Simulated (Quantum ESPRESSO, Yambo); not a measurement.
Related calculations, starting from TiO2 (Rutile).

Symmetry: P4_2/mnm, No. 136, tetragonal system. The conventional cell has a = 4.592 Å, b = 4.592 Å, c = 2.957 Å, α = 90.00°, β = 90.00°, γ = 90.00°. Nearest to Ti lie 6 O at 1.95 to 1.98 Å. O has 3 Ti at 1.95 to 1.98 Å nearest. Farther neighbours and most contacts between anions are not listed.

```xyz
6
Lattice="4.5922 0.0000 0.0000 0.0000 4.5922 0.0000 0.0000 0.0000 2.9574" Properties=species:S:1:pos:R:3 pbc="T T T"
Ti    0.0000    0.0000    0.0000
Ti    2.2961    2.2961    1.4787
O     1.4004    1.4004    0.0000
O     0.8957    3.6965    1.4787
O     3.1918    3.1918    0.0000
O     3.6965    0.8957    1.4787
```

The cell and positions come from the Crystallography Open Database and are kept as given unless a step says otherwise.

Gaps on the mesh. One mesh (4×4×4), Godby-Needs plasmon pole, 165 bands in every cell; hydrostatic strain per length. Fractional positions are the same in all cells, though this structure has free coordinates, so these are clamped-ion slopes. Program: Yambo 5.3.0.

| run | strain (%) | PBE gap (eV) | G0W0 gap (eV) |
| --- | --- | --- | --- |
| -2 % | -2 | 2.070 | 3.589 |
| -1 % | -1 | 1.993 | 3.472 |
| +0 % | 0 | 1.917 | 3.354 |
| +2 % | 2 | 1.767 | 3.120 |

Q: Fit the last column against the strain by a parabola and predict the withheld run, +1 % (strain = 1). How good is the prediction?

A parabola y = a + b x + c x² by least squares on 4 rows; the slopes between neighbouring rows, -0.1175, -0.1175 and -0.1171 eV per %, show how far the series bends.

G0W0: 3.354 −0.1173 x +0.00009 x² eV, with an r.m.s. residual of 0.000 eV. It predicts 3.237 eV; the run gave 3.237 eV, a miss of +0.000 eV, 0 % of the range of the series. The prediction is good.

At zero strain the slopes are −76 (PBE) and −117 (G0W0) meV per %. A change of 1 % in length is 3 % in volume, so the volume deformation potential of this gap is -3.91 eV in G0W0.

Limits: not at the basis limit; coarse k mesh.

Measured cost of this study's runs, whether or not they are used above (PBE, TiO2, 6 atoms, cutoff 76 Ry), on shared hosts:

| program | run | k-mesh | bands | hardware | runs | wall time |
| --- | --- | --- | --- | --- | --- | --- |
| Quantum ESPRESSO's pw.x | SCF | 4×4×8 | – | 4 MPI ranks of Arm Neoverse V1 | 4 | 33 to 38 s each |
| Quantum ESPRESSO's pw.x | states at fixed density | 4×4×4 | 165 | 4 MPI ranks of Arm Neoverse V1 | 5 | 40 to 46 s each |
| Quantum ESPRESSO's pw.x | SCF | 4×4×6 | – | 4 MPI ranks of Arm Neoverse V1 | 1 | 33 s |

Each time is that of one step. Some steps read the files of earlier runs, which need not all be listed here.

[Paths, hosts, dates, memory and timing lines, banners, echoed tables and standing remarks are left out of the program output.]

[Logs are printed without paths, hosts, clocks, repeated set-up lines and the standing remarks that a program may print on its own settings, such as how far it seeks lower states.]

[Runs of the session that timed out or met a known fault of the program may be left out.]

[Hosts, paths, dates, database ids (printed as entryN), source tags and the programs' standing remarks are cut or masked in the printed files.]

[This study's Quantum ESPRESSO runs used version 7.5.]
